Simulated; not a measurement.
# GaP (F-43m): V_Ga, q = −3

Wanted: the geometry of V_Ga at charge −3 in GaP (F-43m), and the states that it brings. We take a cell of 54 host atoms with 1 Ga taken out.

Main program and level: unnamed code; plane-wave PAW DFT, r2SCAN and HSE06; relaxation and single points of a defect supercell at fixed charge in a uniform background.

Most raw output is cut from this account.

## (1) Set-up

The cell holds 53 atoms: 26 Ga and 27 P. Cell: a = 11.565 Å, b = 11.565 Å, c = 11.565 Å, α = 60.0°, β = 60.0°, γ = 60.0°. It derives from GaP (space group F-43m). Nearest the centre at fractional (0.667, 0.333, 0.667): P28 at 2.36 Å, P24 at 2.36 Å, P40 at 2.36 Å, P22 at 2.36 Å, Ga41 at 3.85 Å, Ga37 at 3.85 Å, Ga43 at 3.85 Å, Ga5 at 3.85 Å. The cell carries charge −3.

As a file:

```xyz
53
Lattice="0.0000 8.1774 8.1774 8.1774 0.0000 8.1774 8.1774 8.1774 0.0000" Properties=species:S:1:pos:R:3 pbc="T T T"
Ga    0.0000    0.0000    0.0000
P     4.0887    4.0887    4.0887
Ga    2.7258    2.7258    0.0000
P     6.8145    6.8145    4.0887
Ga    5.4517    5.4517    0.0000
P     9.5404    9.5404    4.0887
Ga    2.7258    0.0000    2.7258
P     6.8145    4.0887    6.8145
Ga    5.4516    2.7258    2.7258
P     9.5403    6.8145    6.8145
Ga    8.1774    5.4517    2.7258
P    12.2662    9.5404    6.8145
Ga    5.4517    0.0000    5.4517
P     9.5404    4.0887    9.5404
Ga    8.1774    2.7258    5.4517
P    12.2662    6.8145    9.5404
Ga   10.9033    5.4517    5.4517
P    14.9920    9.5404    9.5404
Ga    0.0000    2.7258    2.7258
P     4.0887    6.8145    6.8145
Ga    2.7258    5.4516    2.7258
P     6.8145    9.5403    6.8145
Ga    5.4517    8.1774    2.7258
P     9.5404   12.2662    6.8145
Ga    2.7258    2.7258    5.4516
P     6.8145    6.8145    9.5403
Ga    5.4516    5.4516    5.4516
P     9.5403    9.5403    9.5403
Ga    8.1774    8.1774    5.4516
P    12.2662   12.2662    9.5403
Ga    5.4517    2.7258    8.1774
P     9.5404    6.8145   12.2662
Ga    8.1774    5.4516    8.1774
P    12.2662    9.5403   12.2662
Ga   10.9033    8.1774    8.1774
P    14.9920   12.2662   12.2662
Ga    0.0000    5.4517    5.4517
P     4.0887    9.5404    9.5404
Ga    2.7258    8.1774    5.4517
P     6.8145   12.2662    9.5404
Ga    5.4517   10.9033    5.4517
P     9.5404   14.9920    9.5404
Ga    2.7258    5.4517    8.1774
P     6.8145    9.5404   12.2662
Ga    5.4516    8.1774    8.1774
P     9.5403   12.2662   12.2662
P    12.2662   14.9920   12.2662
Ga    5.4517    5.4517   10.9033
P     9.5404    9.5404   14.9920
Ga    8.1774    8.1774   10.9033
P    12.2662   12.2662   14.9920
Ga   10.9033   10.9033   10.9033
P    14.9920   14.9920   14.9920
```

Known beforehand: the electronic dielectric constant, 10.68, and the static one, 12.72, computed on the host (DFPT, PBEsol).

The cell's shortest repeat is 11.6 Å.

## (2) Relaxing the atoms, r2SCAN

Random displacements of about 0.05 Å break the site symmetry at the start, so that the relaxation can reach a distorted minimum if there is one. Forces are taken on a 2×2×2 shifted mesh. The cell holds 3 electrons more than the neutral one, with a uniform background that keeps it neutral on the whole.

qm3.relax/input.yaml reads:

```yaml
crystal:
  lattice:
    - [0.0, 2.7258125, 2.7258125]
    - [2.7258125, 0.0, 2.7258125]
    - [2.7258125, 2.7258125, 0.0]
  atoms:
    - { symbol: Ga, position: [0.0, 0.0, 0.0] }
    - { symbol: P, position: [0.75, 0.75, 0.75] }
  supercell: [3, 3, 3]
  defects: [{ vacancy: 46 }]
total_charge: -3
basis:
  ecutwfc: 500
  xc_grid: 2
hamiltonian:
  xc: r2scan
  pseudopotentials: { kind: paw, paw: { folder: soft_1 } }
kpoints:
  mp_grid: { grid: [2, 2, 2], shift: [0.5, 0.5, 0.5] }
scf:
  occupations: { method: fixed }
  max_iter: 60
output:
  forces: true
  charged_corrections:
    epsilon: 10.68
    static_epsilon: 12.72
    defect_position: [0.666667, 0.333333, 0.666667]
relax:
  f_tol: 0.02
  max_steps: 60
  random_displacement: { amplitude: 0.05, seed: 2684 }
checkpoint:
  write: "../qm3.relax.run"
  compress: false
  write_wavefunctions: true
  write_every: 100000
```

Started as:

```console
$ dft run input.yaml --threads 32 --pin off --max-ram 84787MiB --backend cuda --events-out ev --progress --plain --runs-dir out --max-vram 78GiB
```

It took 8.7 s on 1 × NVIDIA GB200 with 32 threads of Arm Neoverse V2, shared host; peak memory 2.9 GiB.

Relaxation path:

```
step  energy less that of the first step (eV)  largest force component (eV/Å)
   1                                   0.0000                          1.5825
   2                                  -1.5599                          0.4111
   3                                  -1.6982                          0.0232
   4                                  -1.6985                          0.0048
```

The atoms that moved most (Å, from the sites as typed, ahead of the random displacement, the mean shift of all atoms taken out):

```
atom      dx      dy      dz  length
 P22   0.123   0.123   0.123   0.213
 P28  -0.117   0.112  -0.116   0.200
 P24  -0.116  -0.116   0.111   0.199
 P40   0.111  -0.116  -0.117   0.198
Ga29  -0.082   0.062   0.062   0.120
Ga11  -0.083  -0.061  -0.061   0.120
Ga41   0.062  -0.080   0.063   0.120
Ga52  -0.059  -0.084  -0.061   0.119
```

The largest force component ends at 0.0048 eV/Å, within the tolerance of 0.02 eV/Å. The energy fell by 1.70 eV, counted from the randomly displaced start.

The atoms nearest to the centre after the run:

```
atom  distance (Å)
 P22         2.137
 P40         2.161
 P24         2.165
 P28         2.171
Ga41         3.755
Ga45         3.759
Ga29         3.763
 Ga5         3.768
Ga37         3.769
 Ga9         3.771
Ga11         3.775
Ga25         3.776
Ga50         3.779
Ga35         3.779
Ga43         3.779
Ga52         3.784
```

## (3) Single point

This run also reports how far each state near the gap is spread.

qm3.semi/input.yaml reads:

```yaml
crystal:
  checkpoint: "../qm3.relax.run"
  host: checkpoint
total_charge: -3
basis:
  ecutwfc: 500
  xc_grid: 2
hamiltonian:
  xc: r2scan
  pseudopotentials: { kind: paw, paw: { folder: soft_1 } }
kpoints:
  mp_grid: { grid: [2, 2, 2], shift: [0.5, 0.5, 0.5] }
scf:
  occupations: { method: fermi_dirac, width: 0.01 }
  max_iter: 60
output:
  forces: true
  charged_corrections:
    epsilon: 10.68
    static_epsilon: 12.72
    defect_position: [0.666667, 0.333333, 0.666667]
  eigenvalues: true
  eigenstates: { localisation: true }
checkpoint:
  read: "../qm3.relax.run"
  write: "../qm3.semi.run"
  compress: false
  write_wavefunctions: false
  write_every: 100000
```

Elapsed: 2.9 s, on 1 × NVIDIA GB200 with 32 threads; peak memory 2 GiB.

States next to the filling edge at the first k-point, on the run's own zero (eigenstates.tsv). The participation number counts the atoms that a state is spread over, of 53; bands count from 0.

```
spin  band  energy (eV)  occupation  participation  largest share on  share
both   232        5.928        2.00           33.5               P22   0.06
both   233        6.296        2.00           35.7               P40   0.05
both   234        6.296        2.00           35.7               P24   0.05
both   235        6.549        2.00            5.7               P22   0.39
both   236        7.035        2.00            8.5               P28   0.28
both   237        7.036        2.00            8.5               P24   0.27
both   238        8.676        0.00           46.6              Ga21   0.03
both   239        8.753        0.00           51.1               P49   0.03
both   240        8.753        0.00           51.1              Ga31   0.03
both   241        8.851        0.00           48.1                P8   0.03
both   242        9.060        0.00           40.8              Ga17   0.03
```

Under r2SCAN at the first k-point of a 2×2×2 shifted mesh, the highest filled state is spread over 9 of 53 atoms, and the lowest empty one, 1.64 eV above it, is spread over 47 of 53 atoms.

## (4) Levels and charges at this geometry, HSE06

Exact exchange opens the gap and lessens the self-interaction that spreads bound carriers; this run is a single point, since a relaxation would cost many times more. This run also reports how far each state near the gap is spread.

qm3.hybm/input.yaml, as its differences from qm3.semi/input.yaml of step 3:

```diff
@@ -5,6 +5,6 @@
 basis:
-  ecutwfc: 500
+  ecutwfc: 420
   xc_grid: 2
 hamiltonian:
-  xc: r2scan
+  xc: hse06
   pseudopotentials: { kind: paw, paw: { folder: soft_1 } }
@@ -24,4 +24,3 @@
 checkpoint:
-  read: "../qm3.relax.run"
-  write: "../qm3.semi.run"
+  write: "../qm3.hybm.run"
   compress: false
```

Run time: 25 s. Hardware: 1 × NVIDIA GB200 with 32 threads; peak memory 4 GiB; 1.9 min of CPU time.

Under HSE06 at a 2×2×2 shifted mesh the largest force component on this structure is 0.04 eV/Å.

Under HSE06 at the first k-point of a 2×2×2 shifted mesh, the highest filled state is spread over 9 of 53 atoms, and the lowest empty one, 2.09 eV above it, is spread over 46 of 53 atoms.

From the caveats of place-levels on the HSE06 run of this state at a 2×2×2 shifted mesh, each cut to its opening words:

- charge −3: how wide its charge is, is not read beside other atoms or cores, and a band state would take no correction
- charge −3: its alignment with the host at atomic sites is doubtful: the mean over the far sites moves by +0.1116 eV from their farther parts to their nearer, more than [...]

## (5) Results

```yaml
charge: −3
total_moment: none, the run has no spin polarisation
energy_gained_in_the_first_finished_relaxation_of_this_state_as_set_up: 1.70 eV, from the randomly displaced start
largest_displacement_from_the_ideal_sites_r2scan: 0.21 Å
atoms_nearest_to_the_centre_r2scan: P 2.14, P 2.16, P 2.16, P 2.17, Ga 3.75, Ga 3.76, Ga 3.76, Ga 3.77, Ga 3.77, Ga 3.77, Ga 3.78, Ga 3.78, Ga 3.78, Ga 3.78 Å
correction_by_place_levels_image_charge_and_alignment_hse06: 2.05 eV
highest_filled_state_at_the_first_k_point_r2scan_2x2x2_shifted_mesh: spread over 9 of 53 atoms
lowest_empty_state_at_the_first_k_point_r2scan_2x2x2_shifted_mesh: 1.64 eV above it, spread over 47 of 53 atoms
highest_filled_state_at_the_first_k_point_hse06_2x2x2_shifted_mesh: spread over 9 of 53 atoms
lowest_empty_state_at_the_first_k_point_hse06_2x2x2_shifted_mesh: 2.09 eV above it, spread over 46 of 53 atoms
```

**Reading.** At charge −3 the cell relaxes by 1.70 eV from its start (a figure that depends in part on that start) in its first finished relaxation; after the last one (r2SCAN) atoms stand up to 0.21 Å from the ideal sites; at the first k-point (r2SCAN, 2×2×2 shifted mesh) the highest filled state is spread over 9 of 53 atoms and the lowest empty one lies 1.64 eV above it. place-levels (HSE06) holds charge −3 at 0 μB, and puts (−2/−3) at 1.16 eV above the valence top, with a gap of 2.29 eV. The energy fell by 1.699 eV from the randomly displaced start; against the sites as typed, P22 ends farthest off, by 0.21 Å, once the mean shift is taken out. Limits (r2SCAN results): r2SCAN makes the gap too small and tends to spread out bound carriers.

[Logs are printed without paths, hosts, clocks, repeated set-up lines and the standing remarks that a program may print on its own settings, such as how far it seeks lower states.]

[Hosts, paths, dates, database ids (printed as entryN), source tags and the programs' standing remarks are cut or masked in the printed files.]

[A defect's name tells the site on which it was built; relaxed atoms can leave that site.]

[For some hosts the program warned that the k-mesh of the response run may be too coarse for force constants and the static dielectric constant; such warnings are not shown here.]
